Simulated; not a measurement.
# Monolayer SnO, strain -2 %: surface electronic structure

Wanted: the bands by layer, the work function or ionisation potential, and valence spectra of monolayer SnO, strain -2 %. Spin–orbit coupling is left out of the bands unless a step names it.

Main program and level: unnamed code; DFT, PBEsol, plane-wave PAW, scalar-relativistic; PAW set soft_1.

### Step 1. Starting point

The cell holds 4 atoms: 2 Sn and 2 O. Cell: a = 3.723 Å, b = 3.723 Å, c = 17.736 Å, α = 90.0°, β = 90.0°, γ = 82.3°. It derives from SnO. How the cell was made: sheets cut from a layered crystal; 1 sheet; biaxial strain (%): -2. Regions: L1, 1 atom (1 Sn); L2, 2 atoms (2 O); L3, 1 atom (1 Sn). Vacuum lies along c.

### Step 2. Relaxing the atoms

The cut or typed positions aren't at rest, and spectra shift with geometry, so the relaxation comes first. A dispersion term is on.

input.yaml

```yaml
crystal:
  lattice:
    - [3.7226587054, 0.0, 0.0]
    - [0.4978129843, 3.6892235054, 0.0]
    - [0.0, 0.0, 17.73552]
  atoms:
    - { symbol: Sn, position: [0.0, 0.0, 0.577119814] }
    - { symbol: O, position: [0.93, 0.57, 0.501880971] }
    - { symbol: O, position: [0.57, 0.93, 0.501880971] }
    - { symbol: Sn, position: [0.559, 0.559, 0.422880186] }
kpoints:
  mp_grid: { grid: [6, 6, 1] }
scf:
  occupations: { method: fermi_dirac, width: 0.02 }
  n_extra_bands: 8
hamiltonian:
  xc: pbesol
  pseudopotentials: { kind: paw, paw: { folder: soft_1 }, xc_functional: pbe }
  dispersion: d3bj
output:
  forces: true
  write_potential: true
  volumetric_format: []
relax:
  f_tol: 0.03
  max_steps: 45
```

The run is started by

```sh
$ dft run input.yaml --threads 4 --pin off --max-ram 11264MiB --backend cpu --events-out ev --progress --plain --runs-dir out
```

Numbers of over 12 decimals in the logs are rounded to 6 here.

The log of the run:

```text
scf.n_extra_bands = 8 over 20 filled bands (N_el = 40.0): the run solves 28 bands
Engine: dft, aarch64-unknown-linux-gnu
Pseudopotentials: kind: paw
Pseudopotential: Sn, paw, valence charge 14, recommended cutoff 420 eV (normal), soft_1/Sn.paw
Pseudopotential: O, paw, valence charge 6, recommended cutoff 420 eV (normal), soft_1/O.paw
Functional definition: PBEsol
  exchange = pbesol_x
  correlation = pbesol_c
Crystal: 4 atoms, lattice volume = 243.575 Å³
Basis set: ecut = 420 eV, 4755 PW (Γ), exchange–correlation on 50×50×240 points (8 copies of the dense FFT grid, shifted against one another)
Bands: 28, of which v1, the nominal top of the filled ones, is band 20 counted from 1 (19 counted from 0)
Symmetry: 2 space group operations
Space group: Cm (ITA 8), of the structure as read, at distance tolerance 6.2e-5 Å
k-points: 13 of 36 (time reversal used)
Non-local potential: Sn, projectors of the file, l = 0: 2, l = 1: 2, l = 2: 2, l = 3: 1
Non-local potential: O, projectors of the file, l = 0: 2, l = 1: 2, l = 2: 1
PAW form: soft (Blöchl's): semilocal exchange-correlation on the pseudo side does not see the compensation charge
PAW frozen core: Sn, regenerated for the run's functional, and the local potential with it (the file was generated under x = pbe(κ = 0.804, μ = 0.219515), c = pbe(β = 0.066725))
PAW frozen core: O, regenerated for the run's functional, and the local potential with it (the file was generated under x = pbe(κ = 0.804, μ = 0.219515), c = pbe(β = 0.066725))
PAW one-centre angular grid: Sn, 590 points (default); XC on 64 Gauss nodes
PAW one-centre angular grid: O, 110 points (default); XC on 64 Gauss nodes
Initial density: superposition of atomic densities (neutral atoms: chi_scale 0, normalization atom)
Initial wavefunctions: pseudopotential atomic-orbital guess
Functional: x = pbesol(κ = 0.804, μ = 0.123457), c = pbesol(β = 0.046)
SCF iter   1: F=—  HF=-13022.521948 eV  |F-HF|=—  |Δ(HF+E_count)|=         —  Δρ=8.24e-2  dr2=2.22e1  ethr=3.10e-3  ⟨swp⟩=7.6  Hψ=2016  notcnv=0
preconditioner: auto → Resta (q_TF=auto, 2.019 Å⁻¹)  ε∞=1.6  [insulator: Δε(μ)=2.902 eV  Ē_g=19.315 eV  σ=0.020 eV  W_gap=1.00  n_scr=38 (ndim 8)  ℏωp=15.0 eV  f_vac=0.616  D(μ)=0.00/eV (n_scr^D=0)  ε∞_Penn≈1.6  vacuum switching on, ρ_ref=2.7e-2 e/Å³]
SCF iter   2: F=—  HF=-13023.395318 eV  |F-HF|=—  |Δ(HF+E_count)|=   8.73e-1  Δρ=1.15e-1  dr2=4.44e1  ethr=3.10e-3  ⟨swp⟩=4.0  Hψ=1044  notcnv=0  defer=30
preconditioner: auto → LDOS  [insulator: Δε(μ)=0.122 eV  Ē_g=17.671 eV  σ=0.020 eV  W_gap=0.91  n_scr=38 (ndim 8)  ℏωp=15.0 eV  f_vac=0.631  D(μ)=0.95/eV (n_scr^D=4)  ε∞_Penn≈1.7  β→1.0]
SCF iter   3: F=—  HF=-13017.714113 eV  |F-HF|=—  |Δ(HF+E_count)|=    5.68e0  Δρ=2.26e-2  dr2=7.15e-1  ethr=3.10e-3  ⟨swp⟩=3.4  Hψ=886  notcnv=0  defer=29
SCF iter   4: F=—  HF=-13017.622217 eV  |F-HF|=—  |Δ(HF+E_count)|=   9.19e-2  Δρ=7.85e-3  dr2=2.34e-1  ethr=1.79e-3  ⟨swp⟩=2.0  Hψ=615  notcnv=0  defer=29
SCF iter   5: F=—  HF=-13017.600625 eV  |F-HF|=—  |Δ(HF+E_count)|=   2.16e-2  Δρ=4.59e-3  dr2=3.36e-2  ethr=5.85e-4  ⟨swp⟩=2.0  Hψ=420  notcnv=0  defer=29
SCF iter   6: F=—  HF=-13017.599540 eV  |F-HF|=—  |Δ(HF+E_count)|=   1.08e-3  Δρ=2.75e-3  dr2=1.66e-2  ethr=8.41e-5  ⟨swp⟩=2.0  Hψ=480  notcnv=0  defer=29
SCF iter   7: F=—  HF=-13017.598635 eV  |F-HF|=—  |Δ(HF+E_count)|=   9.05e-4  Δρ=2.53e-4  dr2=3.81e-4  ethr=4.16e-5  ⟨swp⟩=2.4  Hψ=455  notcnv=0  defer=29
SCF iter   8: F=—  HF=-13017.598710 eV  |F-HF|=—  |Δ(HF+E_count)|=   7.52e-5  Δρ=2.68e-4  dr2=2.80e-4  ethr=9.53e-7  ⟨swp⟩=3.0  Hψ=681  notcnv=0  defer=29
SCF iter   9: F=-13017.598683 eV  HF=-13017.598693 eV  |F-HF|=9.49e-6  |Δ(HF+E_count)|=   1.74e-5  Δρ=9.14e-5  dr2=1.37e-5  ethr=5.63e-8  ⟨swp⟩=11.8  Hψ=3135  notcnv=0
SCF 1 converged in 9 iterations: F = -13017.598683 eV  dr2 = 1.37e-5
  greatest PAW one-centre occupation: 0.993 electrons in one spin orbital (limit 2), on the Sn atom at site 0 (counted from 0), in its partial waves of l = 2
relax step   1: F+E_penalty+E_count = -13017.59868326 eV  Δ(F+E_penalty+E_count) = +0.000e0 eV  max|allowed force component| = 7.701e0 eV/Å  Δτ_max = 0.0000 Å  (9 SCF iters, dr2 threshold 2.25e-5 eV, accepted)
Initial density: handed on by an earlier stage of this run
Initial wavefunctions: those handed on with the density
iter 1 solved again at ethr=1.01e-3 eV; its pass at ethr=3.10e-3 eV (dr2=4.06e-1 eV) is discarded
SCF iter   1: F=—  HF=-13020.805898 eV  |F-HF|=—  |Δ(HF+E_count)|=         —  Δρ=1.39e-2  dr2=4.07e-1  ethr=1.01e-3  ⟨swp⟩=1.0  Hψ=2043  notcnv=0  defer=12
preconditioner: auto → Resta (q_TF=auto, 2.019 Å⁻¹)  ε∞=1.6  [insulator: Δε(μ)=2.417 eV  Ē_g=18.834 eV  σ=0.020 eV  W_gap=1.00  n_scr=38 (ndim 8)  ℏωp=15.0 eV  f_vac=0.651  D(μ)=0.00/eV (n_scr^D=0)  ε∞_Penn≈1.6  vacuum switching on, ρ_ref=2.6e-2 e/Å³]
SCF iter   2: F=—  HF=-13020.691834 eV  |F-HF|=—  |Δ(HF+E_count)|=   1.14e-1  Δρ=5.80e-3  dr2=8.06e-2  ethr=1.01e-3  ⟨swp⟩=2.2  Hψ=511  notcnv=0  defer=12
SCF iter   3: F=—  HF=-13020.683592 eV  |F-HF|=—  |Δ(HF+E_count)|=   8.24e-3  Δρ=3.99e-3  dr2=3.46e-2  ethr=2.01e-4  ⟨swp⟩=3.4  Hψ=699  notcnv=0  defer=37
SCF iter   4: F=—  HF=-13020.678064 eV  |F-HF|=—  |Δ(HF+E_count)|=   5.53e-3  Δρ=1.24e-3  dr2=1.86e-3  ethr=8.64e-5  ⟨swp⟩=2.2  Hψ=574  notcnv=0  defer=38
SCF iter   5: F=—  HF=-13020.678251 eV  |F-HF|=—  |Δ(HF+E_count)|=   1.86e-4  Δρ=3.40e-4  dr2=4.45e-4  ethr=4.65e-6  ⟨swp⟩=2.3  Hψ=590  notcnv=0  defer=38
SCF iter   6: F=-13020.678221 eV  HF=-13020.678216 eV  |F-HF|=5.17e-6  |Δ(HF+E_count)|=   3.45e-5  Δρ=9.91e-5  dr2=1.73e-5  ethr=2.50e-7  ⟨swp⟩=12.5  Hψ=3427  notcnv=0
SCF 2 converged in 6 iterations: F = -13020.678221 eV  dr2 = 1.73e-5
  greatest PAW one-centre occupation: 0.994 electrons in one spin orbital (limit 2), on the Sn atom at site 0 (counted from 0), in its partial waves of l = 2
relax step   2: F+E_penalty+E_count = -13020.67822147 eV  Δ(F+E_penalty+E_count) = -3.080e0 eV  max|allowed force component| = 3.131e0 eV/Å  Δτ_max = 0.1952 Å  (6 SCF iters, dr2 threshold 1.00e-4 eV, accepted)
iter 1 solved again at ethr=1.14e-3 eV; its pass at ethr=3.10e-3 eV (dr2=4.56e-1 eV) is discarded
SCF iter   1: F=—  HF=-13021.452567 eV  |F-HF|=—  |Δ(HF+E_count)|=         —  Δρ=1.07e-2  dr2=4.58e-1  ethr=1.14e-3  ⟨swp⟩=1.2  Hψ=1872  notcnv=0  defer=17
preconditioner: auto → Resta (q_TF=auto, 2.019 Å⁻¹)  ε∞=1.6  [insulator: Δε(μ)=2.607 eV  Ē_g=18.921 eV  σ=0.020 eV  W_gap=1.00  n_scr=38 (ndim 8)  ℏωp=15.0 eV  f_vac=0.654  D(μ)=0.00/eV (n_scr^D=0)  ε∞_Penn≈1.6  vacuum switching on, ρ_ref=2.6e-2 e/Å³]
SCF iter   2: F=—  HF=-13021.309107 eV  |F-HF|=—  |Δ(HF+E_count)|=   1.43e-1  Δρ=4.55e-3  dr2=5.05e-2  ethr=1.14e-3  ⟨swp⟩=2.8  Hψ=528  notcnv=0  defer=17
SCF iter   3: F=—  HF=-13021.297204 eV  |F-HF|=—  |Δ(HF+E_count)|=   1.19e-2  Δρ=2.08e-3  dr2=1.03e-2  ethr=1.26e-4  ⟨swp⟩=3.0  Hψ=620  notcnv=0  defer=29
SCF iter   4: F=—  HF=-13021.295411 eV  |F-HF|=—  |Δ(HF+E_count)|=   1.79e-3  Δρ=9.58e-4  dr2=1.69e-3  ethr=2.58e-5  ⟨swp⟩=2.1  Hψ=535  notcnv=0  defer=32
SCF iter   5: F=—  HF=-13021.295187 eV  |F-HF|=—  |Δ(HF+E_count)|=   2.24e-4  Δρ=3.84e-4  dr2=2.48e-4  ethr=4.23e-6  ⟨swp⟩=2.0  Hψ=537  notcnv=0  defer=32
SCF iter   6: F=—  HF=-13021.295168 eV  |F-HF|=—  |Δ(HF+E_count)|=   1.92e-5  Δρ=1.02e-4  dr2=1.06e-5  ethr=2.50e-7  ⟨swp⟩=12.5  Hψ=3375  notcnv=0
SCF iter   7: F=-13021.295174 eV  HF=-13021.295174 eV  |F-HF|=1.83e-7  |Δ(HF+E_count)|=   5.76e-6  Δρ=1.83e-5  dr2=5.20e-7  ethr=2.64e-8  ⟨swp⟩=12.5  Hψ=2839  notcnv=0
SCF 3 converged in 7 iterations: F = -13021.295174 eV  dr2 = 5.20e-7
  greatest PAW one-centre occupation: 0.994 electrons in one spin orbital (limit 2), on the Sn atom at site 3 (counted from 0), in its partial waves of l = 2
relax step   3: F+E_penalty+E_count = -13021.29517423 eV  Δ(F+E_penalty+E_count) = -6.170e-1 eV  max|allowed force component| = 8.679e-1 eV/Å  Δτ_max = 0.1949 Å  (7 SCF iters, dr2 threshold 1.00e-4 eV, accepted)
SCF iter   1: F=—  HF=-13021.377794 eV  |F-HF|=—  |Δ(HF+E_count)|=         —  Δρ=3.29e-3  dr2=5.85e-2  ethr=1.54e-3  ⟨swp⟩=4.1  Hψ=1002  notcnv=0  defer=33
preconditioner: auto → Resta (q_TF=auto, 2.019 Å⁻¹)  ε∞=1.6  [insulator: Δε(μ)=2.543 eV  Ē_g=18.890 eV  σ=0.020 eV  W_gap=1.00  n_scr=38 (ndim 8)  ℏωp=15.0 eV  f_vac=0.651  D(μ)=0.00/eV (n_scr^D=0)  ε∞_Penn≈1.6  vacuum switching on, ρ_ref=2.6e-2 e/Å³]
SCF iter   2: F=—  HF=-13021.361510 eV  |F-HF|=—  |Δ(HF+E_count)|=   1.63e-2  Δρ=1.55e-3  dr2=6.87e-3  ethr=1.46e-4  ⟨swp⟩=2.7  Hψ=644  notcnv=0  defer=33
SCF iter   3: F=—  HF=-13021.359889 eV  |F-HF|=—  |Δ(HF+E_count)|=   1.62e-3  Δρ=7.19e-4  dr2=1.08e-3  ethr=1.72e-5  ⟨swp⟩=2.2  Hψ=507  notcnv=0  defer=33
SCF iter   4: F=—  HF=-13021.359711 eV  |F-HF|=—  |Δ(HF+E_count)|=   1.79e-4  Δρ=2.62e-4  dr2=1.19e-4  ethr=2.69e-6  ⟨swp⟩=2.3  Hψ=438  notcnv=0  defer=33
SCF iter   5: F=-13021.359696 eV  HF=-13021.359697 eV  |F-HF|=5.30e-7  |Δ(HF+E_count)|=   1.44e-5  Δρ=5.51e-5  dr2=4.86e-6  ethr=1.45e-7  ⟨swp⟩=11.8  Hψ=3303  notcnv=0
SCF 4 converged in 5 iterations: F = -13021.359696 eV  dr2 = 4.86e-6
relax step   4: F+E_penalty+E_count = -13021.35969607 eV  Δ(F+E_penalty+E_count) = -6.452e-2 eV  max|allowed force component| = 1.403e-2 eV/Å  Δτ_max = 0.0789 Å  (5 SCF iters, dr2 threshold 5.79e-5 eV, accepted)
iter 1 solved again at ethr=1.22e-8 eV; its pass at ethr=3.10e-3 eV (dr2=4.87e-6 eV) is discarded
SCF iter   1: F=—  HF=-13021.359729 eV  |F-HF|=—  |Δ(HF+E_count)|=         —  Δρ=5.52e-5  dr2=4.87e-6  ethr=1.22e-8  ⟨swp⟩=1.0  Hψ=1040  notcnv=0  defer=33
preconditioner: auto → Resta (q_TF=auto, 2.019 Å⁻¹)  ε∞=1.6  [insulator: Δε(μ)=2.566 eV  Ē_g=18.888 eV  σ=0.020 eV  W_gap=1.00  n_scr=38 (ndim 8)  ℏωp=15.0 eV  f_vac=0.651  D(μ)=0.00/eV (n_scr^D=0)  ε∞_Penn≈1.6  vacuum switching on, ρ_ref=2.6e-2 e/Å³]
SCF iter   2: F=—  HF=-13021.359697 eV  |F-HF|=—  |Δ(HF+E_count)|=   3.22e-5  Δρ=2.99e-5  dr2=1.23e-6  ethr=1.22e-8  ⟨swp⟩=2.0  Hψ=409  notcnv=0  defer=33
SCF iter   3: F=—  HF=-13021.359697 eV  |F-HF|=—  |Δ(HF+E_count)|=   4.46e-7  Δρ=1.75e-5  dr2=8.95e-7  ethr=3.07e-9  ⟨swp⟩=2.0  Hψ=451  notcnv=0  defer=33
SCF iter   4: F=-13021.359697 eV  HF=-13021.359697 eV  |F-HF|=2.15e-8  |Δ(HF+E_count)|=   1.34e-7  Δρ=3.69e-6  dr2=3.61e-8  ethr=2.50e-10  ⟨swp⟩=9.2  Hψ=2686  notcnv=0
SCF 5 converged in 4 iterations: F = -13021.359697 eV  dr2 = 3.61e-8
relax step   5: F+E_penalty+E_count = -13021.35969706 eV  Δ(F+E_penalty+E_count) = -9.846e-7 eV  max|allowed force component| = 1.503e-2 eV/Å  Δτ_max = 0.0000 Å  (4 SCF iters, accepted)
NSCF: frozen V_eff on 13 k-points
the band table was solved once a step of the walk had ended and its energy, with any forces and stress, was formed, with the checks that follow a solve (2341 applications of the Hamiltonian). They found nothing against the state; the energy, forces and stress were not computed again (output.eigenvalues in the input reference)
SCF converged after 4 iterations
Free energy (F): -13021.359697 eV
Harris-Foulkes:  -13021.359697 eV  (|F-HF|=2.15e-8)
Internal energy: -13021.359697 eV  (E = F + TS)
E sigma→0 (E₀):  -13021.359697 eV
Fermi energy:    -0.118098 eV
--- Per-component energies (eV) ---
  E_band       = -583.936617
  E_kinetic    = 673.506968
  E_local      = -21986.151030  (includes V_loc(G=0)·N_el)
  E_nonlocal   = 400.040903
  E_hartree    = 10701.287733
  E_xc         = -390.695470
  E_vxc        = -341.925569  (∫ρ·V_xc dr)
  E_paw        = -8904.904958  (= ΣΔE_a)
  E_vpaw       = -731.997145  (= ΣTr[D̂ρ^β])
  E_aug_tail   = 0.002005  (compensation charges beyond the density's cutoff)
  E_ewald      = 6485.373525
  E_disp       = -0.459627  (pairwise vdW)
  E_core_change = 0.640255  (= ΣΔE_core)
  E_smearing   = -0.000000  (= −TS)
  E_closure    = -0.000000  (closes the sum)
  Σ components = -13021.359697   (vs F -13021.359697, Δ=0.00e0)
--- Forces (eV/Å), atoms counted from 1 ---
  atom   1  Sn    -0.00334941    -0.00292781    -0.01145160
  atom   2  O      0.00188018     0.00453284    -0.00177955
  atom   3  O      0.00474356     0.00125714    -0.00177955
  atom   4  Sn    -0.00330826    -0.00289184     0.01504266
  max |Σ_I F_I| component: 3.39e-5 eV/Å
--- Band table (eV; the first three rows and the last of 13) ---
  k-point 0: bands = [... 16 lower, -3.9349, -3.5552, -1.9999, -1.6164, 1.7216, 2.0885, 3.9465, 4.0682, ... 4 higher]
  k-point 1: bands = [... 16 lower, -3.9313, -3.7720, -2.3458, -1.5565, 2.3708, 2.5937, 3.1767, 4.3077, ... 4 higher]
  k-point 2: bands = [... 16 lower, -4.5601, -3.8427, -2.6613, -1.5408, 1.9960, 2.3220, 3.6635, 4.2475, ... 4 higher]
  k-point 12: bands = [... 16 lower, -2.8893, -2.4577, -1.7838, -1.5777, 1.4842, 1.8232, 3.6020, 4.0907, ... 4 higher]
--- Relaxed structure (5 steps of the walk, 5 accepted, 0 SCFs on fresh bases) ---
  F+E_penalty+E_count = -13021.35969706 eV   max|allowed force component| = 1.503e-2 eV/Å
  atoms:
    - { symbol: Sn, position: [0.014838, 0.014838, 0.568317] }
    - { symbol: O, position: [1.014671, 0.514624, 0.500944] }
    - { symbol: O, position: [0.514624, 1.014671, 0.500944] }
    - { symbol: Sn, position: [0.514867, 0.514867, 0.433557] }
```

Run time: 8.7 s. Hardware: 4 threads of Arm Neoverse V2, shared host; peak memory 0.54 GiB.

Step by step:

```tsv
step	energy less that of the first step (eV)	largest force component (eV/Å)
1	0.0000	7.7012
2	-3.0795	3.1309
3	-3.6965	0.8679
4	-3.7610	0.0140
5	-3.7610	0.0150
```

The run keeps the 2 symmetry operations that it works with, so distortions that break them were not tested.

The atoms that moved most (Å):

```tsv
atom	dx	dy	dz	length
O2	0.288	-0.204	-0.017	0.353
O3	-0.164	0.312	-0.017	0.353
Sn4	-0.186	-0.163	0.189	0.312
Sn1	0.063	0.055	-0.156	0.177
```

The relaxed structure:

```xyz
4
Lattice="3.7227 0.0000 0.0000 0.4978 3.6892 0.0000 0.0000 0.0000 17.7355" Properties=species:S:1:pos:R:3
Sn    0.0626    0.0547   10.0794
O     4.0335    1.8986    8.8845
O     2.4209    3.7433    8.8845
Sn    2.1730    1.8995    7.6894
```

This step gave:

| Quantity | Value |
| --- | --- |
| free energy | -13021.3597 eV |
| Fermi energy | -0.1181 eV |
| symmetry operations | 2 |
| gap on the k-mesh | 2.566 eV |
| ionisation potential, upper face | 5.513 eV |
| upper vacuum level less the lowest empty level (Kohn–Sham affinity) | 2.947 eV |
| ionisation potential, lower face | 5.513 eV |

The relaxation ends 940 meV an atom lower, with a largest force component of 0.015 eV/Å.

[end of part 1 of 3]

[Logs are printed without paths, hosts, clocks, repeated set-up lines and the standing remarks that a program may print on its own settings, such as how far it seeks lower states.]

[Hosts, paths, dates, database ids (printed as entryN), source tags and the programs' standing remarks are cut or masked in the printed files.]

[Maps of the electrostatic potential energy from the program leave out the sawtooth potential of an applied field or a dipole correction, so their vacuum need not be flat; work functions include it.]
